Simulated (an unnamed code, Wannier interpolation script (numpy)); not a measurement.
**Sn: Hall response under strain**

How sensitive is the Hall response of Sn to the lattice?

Calculated with the unnamed code; LDA, plane waves, spinors with spin–orbit coupling; Wannier interpolation.

Most raw output is cut from this account.

The database entry behind the starting cell differs from later determinations by our own check (about 0.3 % short, nanocrystals), so it need not match the best structure at ambient conditions.

### Step 1. The starting structure

It takes space group Fd-3m (No. 227, cubic). The conventional cell has a = 6.467 Å, b = 6.467 Å, c = 6.467 Å, α = 90.00°, β = 90.00°, γ = 90.00°. Sn has 4 Sn at 2.80 Å nearest.

Structure file:

```cif
data_structure
_symmetry_space_group_name_H-M 'Fd-3m:1'
_symmetry_Int_Tables_number 227
_cell_length_a 6.4667
_cell_length_b 6.4667
_cell_length_c 6.4667
_cell_angle_alpha 90.000
_cell_angle_beta 90.000
_cell_angle_gamma 90.000
_cell_volume 270.42
loop_
_atom_site_label
_atom_site_type_symbol
_atom_site_symmetry_multiplicity
_atom_site_Wyckoff_symbol
_atom_site_fract_x
_atom_site_fract_y
_atom_site_fract_z
_atom_site_occupancy
Sn1 Sn 8 b 0.00000 0.00000 0.50000 1
```

The cell is taken from the Crystallography Open Database. This is not the structure that the element takes at ambient conditions.

### Step 2. Self-consistent run, the unnamed code

A spin Hall current needs spin–orbit coupling here, so the states are spinors from the start. The run fixes the density and the energy scale for the windows of the Wannier step. A path through the zone is solved too, as a test for the model.

input.yaml

```yaml
crystal:
  lattice:
    - [0.0, 3.2333428, 3.2333428]
    - [3.2333428, 0.0, 3.2333428]
    - [3.2333428, 3.2333428, 0.0]
  atoms:
    - { symbol: Sn, position: [0.0, 0.0, 0.0] }
    - { symbol: Sn, position: [0.25, 0.25, 0.25] }
kpoints:
  mp_grid: { grid: [6, 6, 6] }
  band_path:
    path:
      - [0.0, 0.0, 0.0]
      - [0.5, 0.0, 0.5]
      - [0.625, 0.25, 0.625]
      - [0.375, 0.375, 0.75]
      - [0.0, 0.0, 0.0]
      - [0.5, 0.5, 0.5]
    npoints: 15
scf:
  occupations: { method: fermi_dirac, width: 0.05 }
  n_extra_bands: 10
  max_iter: 120
hamiltonian:
  xc: lda
magnetization:
  noncollinear: true
  spin_orbit: true
output:
  write_bands: true
  eigenvalues: true
checkpoint:
  write: ck
```

Command:

```console
$ dft run input.yaml --threads 2 --pin off --max-ram 5120MiB --backend cpu --events-out ev --progress --plain --runs-dir out
```

It took 13 s on 2 threads of Arm Neoverse V2, shared host; peak memory 0.45 GiB.

This step gave:

* Fermi energy: 7.553 eV

The run, held to time reversal, converged; its Fermi energy lies at 7.55 eV on this program's zero.

### Step 3. Overlaps and projections

Hall sums need up to millions of k-points, far too many to solve directly. Wannier functions carry the Hamiltonian from a coarse mesh to any point. States in the frozen window are kept exactly on the mesh, and the wide outer window gives the s and p orbitals states to project on.

Trial orbitals: Sn 5s and Sn 5p (16 spinor functions). The windows are counted from the Fermi energy of the run before: outer to 12.8 eV above it, frozen to 2.0 eV.

input.yaml, the sections that differ from step 2:

```yaml
kpoints:
  mp_grid: { grid: [6, 6, 6] }
checkpoint:
  read: ck
output:
  wannier:
    kmesh: [4, 4, 4]
    projections: [{ species: Sn, l: s, shell: 5 }, { species: Sn, l: p, shell: 5 }]
    seedname: w
    disentanglement: { window: [-3.24, 20.3], frozen_window: [-3.24, 9.59] }
# crystal, scf, hamiltonian, magnetization: as in step 2
```

The job ended after 17 s (2 threads; peak memory 0.54 GiB; 33 s of CPU time).

The run warns that some states missed the solver's threshold; the test on the path below shows whether that reached the model.

The run wrote the overlaps, projections and energies for the next step.

### Step 4. Berry-phase sums

The spin Berry curvature peaks sharply where spin–orbit coupling splits states near the Fermi energy, so the sum is repeated on finer meshes, and a temperature smooths the occupation step.

A script picks the subspace from the projections, lowers the spread by a short descent, and takes spin and orbital operators from the orthonormalised projections. Pairs of states closer than 0.02 eV are damped in the spin and orbital sums (the key broadening serves the optics alone). Meshes are rounded to multiples of the Wannier mesh, and the results are averaged over the point group, which imposes its zeros and equalities. The tops of the windows are set anew from the energies on the Wannier mesh. 

berry.in

```
seed = w
model = projections
fermi_energy = 7.55301
temperature = 300
threads = 2
electrons = 8
meshes = 28 28 28  56 56 56  84 84 84
reduce_mesh = true
outer_window = -3.24 18.32
frozen_window = -3.24 9.84
subspace_iterations = 15
spread_steps = 150
start = atomic
broadening = 0.1
bands_file = bands.tsv
path = 0 0 0  0.5 0 0.5  0.625 0.25 0.625  0.375 0.375 0.75  0 0 0  0.5 0.5 0.5
check_window = 1.5
```

Command:

```console
$ python berry.py berry.in
```

Wall time 11 s (2 threads); peak memory 0.15 GiB; 20 s of CPU time.

The model misses the run's bands near the Fermi energy by more than 50 meV r.m.s. or 400 meV, so its sums are not taken as properties.

Numbers from this step:

| Quantity | Value |
| --- | --- |
| least singular value of the projections | 0.3400 |
| miss along the path near the Fermi energy, r.m.s. | 0.06283 eV |
| miss along the path near the Fermi energy, largest | 0.2474 eV |

### Step 5. Self-consistent run, the unnamed code

The cell is changed (volume strain -0.060, counted from the unstrained cell), and the chain is run anew.

The cell differs from the one that the last finished run ended in (a 4.573 → 4.479 Å, b 4.573 → 4.479 Å, c 4.573 → 4.479 Å).

input.yaml, the sections that differ from step 3:

```yaml
crystal:
  lattice:
    - [0.0, 3.16733769, 3.16733769]
    - [3.16733769, 0.0, 3.16733769]
    - [3.16733769, 3.16733769, 0.0]
  atoms:
    - { symbol: Sn, position: [0.0, 0.0, 0.0] }
    - { symbol: Sn, position: [0.25, 0.25, 0.25] }
kpoints:
  mp_grid: { grid: [6, 6, 6] }
  band_path:
    path:
      - [0.0, 0.0, 0.0]
      - [0.5, 0.0, 0.5]
      - [0.625, 0.25, 0.625]
      - [0.375, 0.375, 0.75]
      - [0.0, 0.0, 0.0]
      - [0.5, 0.5, 0.5]
    npoints: 15
output:
  write_bands: true
  eigenvalues: true
checkpoint:
  write: ck
# scf, hamiltonian, magnetization: as in step 3
```

Command:

```console
$ dft run input.yaml --threads 2 --pin off --max-ram 5120MiB --backend cpu --events-out ev --progress --plain --runs-dir out
```

Run time: 11 s. Hardware: 2 threads; peak memory 0.44 GiB.

This step gave:

```yaml
fermi_energy: 8.442 eV
```

The run, held to time reversal, converged; its Fermi energy lies at 8.44 eV on this program's zero.

### Step 6. The Wannier set

The Wannier step is made anew for this run.

Trial orbitals: Sn 5s and Sn 5p (16 spinor functions). The windows are counted from the Fermi energy of the run before: outer to 13.1 eV above it, frozen to 2.0 eV.

input.yaml, the sections that differ from step 5:

```yaml
kpoints:
  mp_grid: { grid: [6, 6, 6] }
checkpoint:
  read: ck
output:
  wannier:
    kmesh: [4, 4, 4]
    projections: [{ species: Sn, l: s, shell: 5 }, { species: Sn, l: p, shell: 5 }]
    seedname: w
    disentanglement: { window: [-2.85, 21.52], frozen_window: [-2.85, 10.42] }
# crystal, scf, hamiltonian, magnetization: as in step 5
```

It took 17 s on 2 threads; peak memory 0.53 GiB.

The run warns that some states missed the solver's threshold; the test on the path below shows whether that reached the model.

The run wrote the overlaps, projections and energies for the next step.

### Step 7. Sums over the zone

The script again builds its own model from the overlaps and sums it.

berry.in

```
seed = w
model = projections
fermi_energy = 8.44200
temperature = 300
threads = 2
electrons = 8
meshes = 28 28 28  56 56 56  84 84 84
reduce_mesh = true
outer_window = -2.85 19.32
frozen_window = -2.85 10.67
subspace_iterations = 15
spread_steps = 150
start = atomic
broadening = 0.2
bands_file = bands.tsv
path = 0 0 0  0.5 0 0.5  0.625 0.25 0.625  0.375 0.375 0.75  0 0 0  0.5 0.5 0.5
check_window = 1.5
```

Command:

```console
$ python berry.py berry.in
```

It took 11 s on 2 threads; peak memory 0.15 GiB.

The model misses the run's bands near the Fermi energy by more than 50 meV r.m.s. or 400 meV, so its sums are not taken as properties.

This step gave:

```yaml
least_singular_value_of_the_projections: 0.3134
miss_along_the_path_near_the_fermi_energy_r_m_s: 0.08357 eV
miss_along_the_path_near_the_fermi_energy_largest: 0.2967 eV
```

### Step 8. The state with spin–orbit coupling, the unnamed code

The cell is changed (volume strain +0.030, counted from the unstrained cell), and the chain is run anew.

The cell differs from the one that the last finished run ended in (a 4.479 → 4.618 Å, b 4.479 → 4.618 Å, c 4.479 → 4.618 Å).

input.yaml, the sections that differ from step 6:

```yaml
crystal:
  lattice:
    - [0.0, 3.26535818, 3.26535818]
    - [3.26535818, 0.0, 3.26535818]
    - [3.26535818, 3.26535818, 0.0]
  atoms:
    - { symbol: Sn, position: [0.0, 0.0, 0.0] }
    - { symbol: Sn, position: [0.25, 0.25, 0.25] }
kpoints:
  mp_grid: { grid: [6, 6, 6] }
  band_path:
    path:
      - [0.0, 0.0, 0.0]
      - [0.5, 0.0, 0.5]
      - [0.625, 0.25, 0.625]
      - [0.375, 0.375, 0.75]
      - [0.0, 0.0, 0.0]
      - [0.5, 0.5, 0.5]
    npoints: 15
output:
  write_bands: true
  eigenvalues: true
checkpoint:
  write: ck
# scf, hamiltonian, magnetization: as in step 6
```

Command:

```console
$ dft run input.yaml --threads 2 --pin off --max-ram 5120MiB --backend cpu --events-out ev --progress --plain --runs-dir out
```

Wall time 14 s (2 threads); peak memory 0.45 GiB; 26 s of CPU time.

This step gave:

| Quantity | Value |
| --- | --- |
| Fermi energy | 7.161 eV |

The run, held to time reversal, converged; its Fermi energy lies at 7.16 eV on this program's zero.

### Step 9. The Wannier set

Trial orbitals: Sn 5s and Sn 5p (16 spinor functions). The windows are counted from the Fermi energy of the run before: outer to 12.6 eV above it, frozen to 2.0 eV.

input.yaml, the sections that differ from step 8:

```yaml
kpoints:
  mp_grid: { grid: [6, 6, 6] }
checkpoint:
  read: ck
output:
  wannier:
    kmesh: [4, 4, 4]
    projections: [{ species: Sn, l: s, shell: 5 }, { species: Sn, l: p, shell: 5 }]
    seedname: w
    disentanglement: { window: [-3.42, 19.74], frozen_window: [-3.42, 9.21] }
# crystal, scf, hamiltonian, magnetization: as in step 8
```

The job ended after 19 s (2 threads; peak memory 0.55 GiB).

The run warns that some states missed the solver's threshold; the test on the path below shows whether that reached the model.

The run wrote the overlaps, projections and energies for the next step.

### Step 10. Sums over the zone

berry.in

```
seed = w
model = projections
fermi_energy = 7.16148
temperature = 300
threads = 2
electrons = 8
meshes = 28 28 28  56 56 56  84 84 84
reduce_mesh = true
outer_window = -3.42 17.87
frozen_window = -3.42 9.46
subspace_iterations = 15
spread_steps = 150
start = atomic
broadening = 0.1
bands_file = bands.tsv
path = 0 0 0  0.5 0 0.5  0.625 0.25 0.625  0.375 0.375 0.75  0 0 0  0.5 0.5 0.5
check_window = 1.5
```

Command:

```console
$ python berry.py berry.in
```

The job ended after 11 s (2 threads; peak memory 0.15 GiB).

The model misses the run's bands near the Fermi energy by more than 50 meV r.m.s. or 400 meV, so its sums are not taken as properties.

This step gave:

| Quantity | Value |
| --- | --- |
| least singular value of the projections | 0.3563 |
| miss along the path near the Fermi energy, r.m.s. | 0.05927 eV |
| miss along the path near the Fermi energy, largest | 0.2370 eV |

### Step 11. What came out

| Quantity | Value |
| --- | --- |
| comparison | none obtained |

Fewer than two runs gave values that stand (unstrained: the model missed its limits, volume strain -0.060: the model missed its limits and volume strain +0.030: the model missed its limits), so the series gives no comparison.

[Logs and program files are shortened in this print: banners, set-up blocks, solver, clock and traceback lines can be left out without a mark of their own.]

[Logs are printed without paths, hosts, clocks, repeated set-up lines and the standing remarks that a program may print on its own settings, such as how far it seeks lower states.]

[Hosts, paths, dates, database ids (printed as entryN), source tags and the programs' standing remarks are cut or masked in the printed files.]

[Where a cell is said to come from a database of computed structures, the database is the Materials Project.]

[Lattice constants of own cells that a recipe calls measured were typed without a cited source.]
